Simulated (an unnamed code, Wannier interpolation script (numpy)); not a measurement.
# Strain and the Hall conductivities of ZnAu, part 2 of 2

Aim: follow the Hall conductivities of ZnAu as the cell is strained.

unnamed code; LDA, plane waves, spinors with spin–orbit coupling; Wannier interpolation.

So far. Step 6 (The Wannier set): The run wrote the overlaps, projections and energies for the next step. Step 8 (The state with spin–orbit coupling, the unnamed code): The run, held to time reversal, converged; its Fermi energy lies at 16.65 eV on this program's zero.

### Step 9. Wannier functions

Level of this step: LDA plane-wave DFT on spinors with spin-orbit coupling, PAW potentials; Wannier functions (unnamed code).

The Wannier step is made anew for this run.

Trial orbitals: Zn 4s, Zn 4p, Zn 3d, Au 6s, Au 6p and Au 5d (36 spinor functions). The windows are counted from the Fermi energy of the run before: outer to 39.9 eV above it, frozen to 3.0 eV.

File input.yaml:

```yaml
crystal:
  lattice:
    - [3.21189343, 0.0, 0.0]
    - [0.0, 3.21189343, 0.0]
    - [0.0, 0.0, 3.02112]
  atoms:
    - { symbol: Zn, position: [0.5, 0.5, 0.5] }
    - { symbol: Au, position: [0.0, 0.0, 0.0] }
kpoints:
  mp_grid: { grid: [7, 7, 7] }
scf:
  occupations: { method: fermi_dirac, width: 0.05 }
  n_extra_bands: 15
  max_iter: 120
hamiltonian:
  xc: lda
magnetization:
  noncollinear: true
  spin_orbit: true
checkpoint:
  read: ck
output:
  wannier:
    kmesh: [4, 4, 5]
    projections:
      - { species: Zn, l: s, shell: 4 }
      - { species: Zn, l: p, shell: 4 }
      - { species: Zn, l: d, shell: 3 }
      - { species: Au, l: s, shell: 6 }
      - { species: Au, l: p, shell: 6 }
      - { species: Au, l: d, shell: 5 }
    seedname: w
    disentanglement: { window: [5.86, 56.52], frozen_window: [5.86, 19.65] }
```

Launch:

```
dft run input.yaml --threads 4 --pin off --max-ram 9216MiB --backend cpu --events-out ev --progress --plain --runs-dir out
```

Numbers of over 12 decimals in the logs are rounded to 6 here.

Log:

```text
[...]
Crystal: 2 atoms, lattice volume = 31.167 Å³
Basis set: ecut = 420 eV, 603 PW (Γ)
Bands: 46, of which v1, the nominal top of the filled ones, is band 31 counted from 1 (30 counted from 0)
Symmetry: 16 space group operations + 16 with time reversal
[...]
k-points: 40 of 343
Projection manifold: j_resolved (fully-relativistic pseudo-atomic orbitals)
[...]
k-point 0: bands = [... 27 lower, 12.8946, 13.6235, 13.6235, 20.3911, 20.3911, 21.3329, 21.3329, 22.9215, ... 11 higher]
  k-point 1: bands = [... 27 lower, 12.7313, 13.3806, 13.3806, 20.2145, 20.2145, 21.3859, 21.3859, 22.0765, ... 11 higher]
  k-point 2: bands = [... 27 lower, 12.3681, 13.0803, 13.0803, 17.2024, 17.2024, 23.0910, 23.0910, 23.9550, ... 11 higher]
  k-point 39: bands = [... 27 lower, 13.5906, 17.3878, 17.3878, 18.3257, 18.3257, 19.7053, 19.7053, 20.4395, ... 11 higher]
[key lines of the parts left out:]
SCF converged after 3 iterations
Magnetization: |M| = 0.0000 μB,  M = (+0.0000, +0.0000, +0.0000) μB
Free energy (F): -16147.730871 eV
Fermi energy:    16.646110 eV
```

Elapsed: 11 s, on 4 threads of Intel Xeon Platinum 8488C (Sapphire Rapids), shared host; peak memory 0.75 GiB; 35 s of CPU time.

The run warns that some states missed the solver's threshold; the test on the path below shows whether that reached the model.

The run wrote the overlaps, projections and energies for the next step.

### Step 10. Berry-phase sums

The script again builds its own model from the overlaps and sums it.

File berry.in:

```
seed = w
model = projections
fermi_energy = 16.64610
temperature = 100
threads = 4
electrons = 23
meshes = 20 20 25  40 40 50  60 60 75
reduce_mesh = true
outer_window = 5.86 55.94
frozen_window = 5.86 19.65
subspace_iterations = 15
spread_steps = 150
start = atomic
broadening = 0.1
bands_file = bands.tsv
path = 0 0 0  0 0.5 0  0.5 0.5 0  0 0 0  0 0 0.5  0 0.5 0.5
check_window = 1.5
```

Launch:

```
python berry.py berry.in
```

Log:

```text
Wannier interpolation of Berry-phase quantities

 bands 82, functions 36, k-points 80 (4 4 5), neighbours 6
 states in the outer window: 66 to 72; frozen: 22 to 28
 subspace: Omega_I = 22.1901 A^2 after 15 iterations; least singular value of the projections 1.03e-01; spread descent 40 steps; share on the trial orbitals 0.9905
 total spread 36.3914 A^2
   n      centre (A)                     spread (A^2)
   1    1.6059    1.6059    1.5106     1.3642
   2    1.6059    1.6059    1.5106     1.3642
   3    1.6059    1.6059    1.5106     1.4719
   4    1.6059    1.6059    1.5106     1.4719
   5    1.6059    1.6059    1.5106     1.4594
   6    1.6059    1.6059    1.5106     1.4594
[...]
sums are averaged over 32 operations of the point group (16 with time reversal)
 Fermi level of the model for 23 electrons at 100 K: 16.6052 eV (-41 meV from the typed one)

 bands on the path within 1.5 eV of the Fermi level: miss against the run's own, r.m.s. 43.7 meV, largest 111 meV (106 levels)
 model ready after 11 s

 anomalous Hall conductivity at the Fermi level (S/cm)
   mesh            T = 0: yz          zx          xy    |  T: yz          zx          xy       seconds   points summed
   20   20   25          0.0         0.0         0.0  |         0.0         0.0         0.0       7.2     10000
   40   40   50          0.0         0.0         0.0  |         0.0         0.0         0.0       7.1     10080
   60   60   75          0.0         0.0         0.0  |         0.0         0.0         0.0      15.6     23040
 mesh 20 20 25: spin Hall z:xy x:yz y:zx     297.2     301.8     300.7; orbital    -395.5    -477.1    -448.6; Nernst   0.000   0.000   0.000
 mesh 40 40 50: spin Hall z:xy x:yz y:zx     285.3     319.7     321.8; orbital    -394.3    -533.2    -447.1; Nernst   0.000   0.000   0.000
 mesh 60 60 75: spin Hall z:xy x:yz y:zx     285.1     314.9     316.6; orbital    -397.3    -512.4    -448.0; Nernst   0.000   0.000   0.000
 largest part removed by the averaging on the shifted mesh 20 20 25 (noise of model and mesh): ahc 0, shc 14, ohc 8

 at the Fermi level, T = 100 K: states below 23.000, density of states 0.524 /eV a cell
[...]
plasma energies xx yy zz (eV):    9.445    9.445    9.626
[...]
spin Hall conductivity ((hbar/e) S/cm); rows current, columns field
   x         0.0        0.0        0.0
             0.0        0.0      314.9
             0.0     -316.6        0.0
   y         0.0        0.0     -314.9
             0.0        0.0        0.0
           316.6        0.0        0.0
   z         0.0      285.1        0.0
          -285.1        0.0        0.0
             0.0        0.0        0.0
 orbital (atom-centred) Hall conductivity ((hbar/e) S/cm); rows current, columns field
   x         0.0        0.0        0.0
             0.0        0.0     -512.4
             0.0      448.0        0.0
   y         0.0        0.0      512.4
             0.0        0.0        0.0
          -448.0        0.0        0.0
   z         0.0     -397.3        0.0
           397.3        0.0        0.0
             0.0        0.0        0.0
[...]
done after 41 s
```

The job ended after 42 s (4 threads; peak memory 0.38 GiB).

Counting electrons on the dense mesh moves the Fermi energy by -41 meV from the typed one; the mesh and smearing of the self-consistent run and the miss of the model all enter. All sums of the script use the moved value.

The model follows the run's bands within 1.5 eV of the Fermi energy to 44 meV r.m.s. and 111 meV at worst, inside the 50 and 400 meV that were set as limits.

On the meshes from coarse to fine the spin Hall component z:xy at 100 K reads 297, 285 and 285 (hbar/e) S/cm. The last step changes it by under 1 %, so at the Fermi energy the sum has settled for this model.

### Step 11. Outcome

| Property | Result |
| --- | --- |
| comparison | none obtained |

Fewer than two runs gave values that stand (unstrained: the model missed its limits and volume strain -0.030: the model missed its limits), so the series gives no comparison.

[Logs and program files are shortened in this print: banners, set-up blocks, solver, clock and traceback lines can be left out without a mark of their own.]

[Logs are printed without paths, hosts, clocks, repeated set-up lines and the standing remarks that a program may print on its own settings, such as how far it seeks lower states.]

[Hosts, paths, dates, database ids (printed as entryN), source tags and the programs' standing remarks are cut or masked in the printed files.]

[Where a cell is said to come from a database of computed structures, the database is the Materials Project.]

[Lattice constants of own cells that a recipe calls measured were typed without a cited source.]
